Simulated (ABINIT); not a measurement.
Planning a run of ABINIT 10.8.3 on Ca3BiN (Pm-3m). The input:

```
acell 3*1.0 Angstrom
rprim 
  4.888400000000 0.000000000000 0.000000000000
  0.000000000000 4.888400000000 0.000000000000
  0.000000000000 0.000000000000 4.888400000000
ntypat 3
znucl 20 83 7
natom 5
typat 1 1 1 2 3
xred 
  0.000000000000 0.500000000000 0.500000000000
  0.500000000000 0.000000000000 0.500000000000
  0.500000000000 0.500000000000 0.000000000000
  0.000000000000 0.000000000000 0.000000000000
  0.500000000000 0.500000000000 0.500000000000
pp_dirpath "pseudos"
pseudos "Ca.upf, Bi.upf, N.upf"
ecut 36
ngkpt 2 2 2
nshiftk 1
shiftk 0 0 0
kptopt 1
chksymbreak 0
istwfk *1
occopt 1
irdwfk 1
optdriver 3
nband 106
ecuteps 3.9
inclvkb 2
awtr 1
symchi 1
gwcalctyp 10
mbpt_sciss 0.894 eV
nqptdm 1
qptdm 
  0 0 0
indata_prefix "in"
outdata_prefix "out"
tmpdata_prefix "tmp"
```

```sh
OMP_NUM_THREADS=1 mpirun -n 4 abinit run.abi > log
```

Question: How long will it take on 4 MPI ranks of Arm Neoverse V2, shared host, and how much memory?

It took 16 s; on shared hardware allow 7.8 s to 31 s. Peak host memory was 1.1 GiB.

[Paths, hosts, dates, memory and timing lines, banners, echoed tables and standing remarks are left out of the program output.]

[Logs are printed without paths, hosts, clocks, repeated set-up lines and the standing remarks that a program may print on its own settings, such as how far it seeks lower states.]

[Runs of the session that timed out or met a known fault of the program may be left out.]

[Hosts, paths, dates, database ids (printed as entryN), source tags and the programs' standing remarks are cut or masked in the printed files.]

[G0W0 gaps are taken among the corrected bands and points alone; a level outside them can change the order at an edge.]

[Where the unnamed code stands beside ABINIT at settings called matched, ABINIT's density can come from a denser mesh and the files from another edition; pairs whose starting gaps differed by over 0.03 eV were left out, so agreement reads better than it is.]
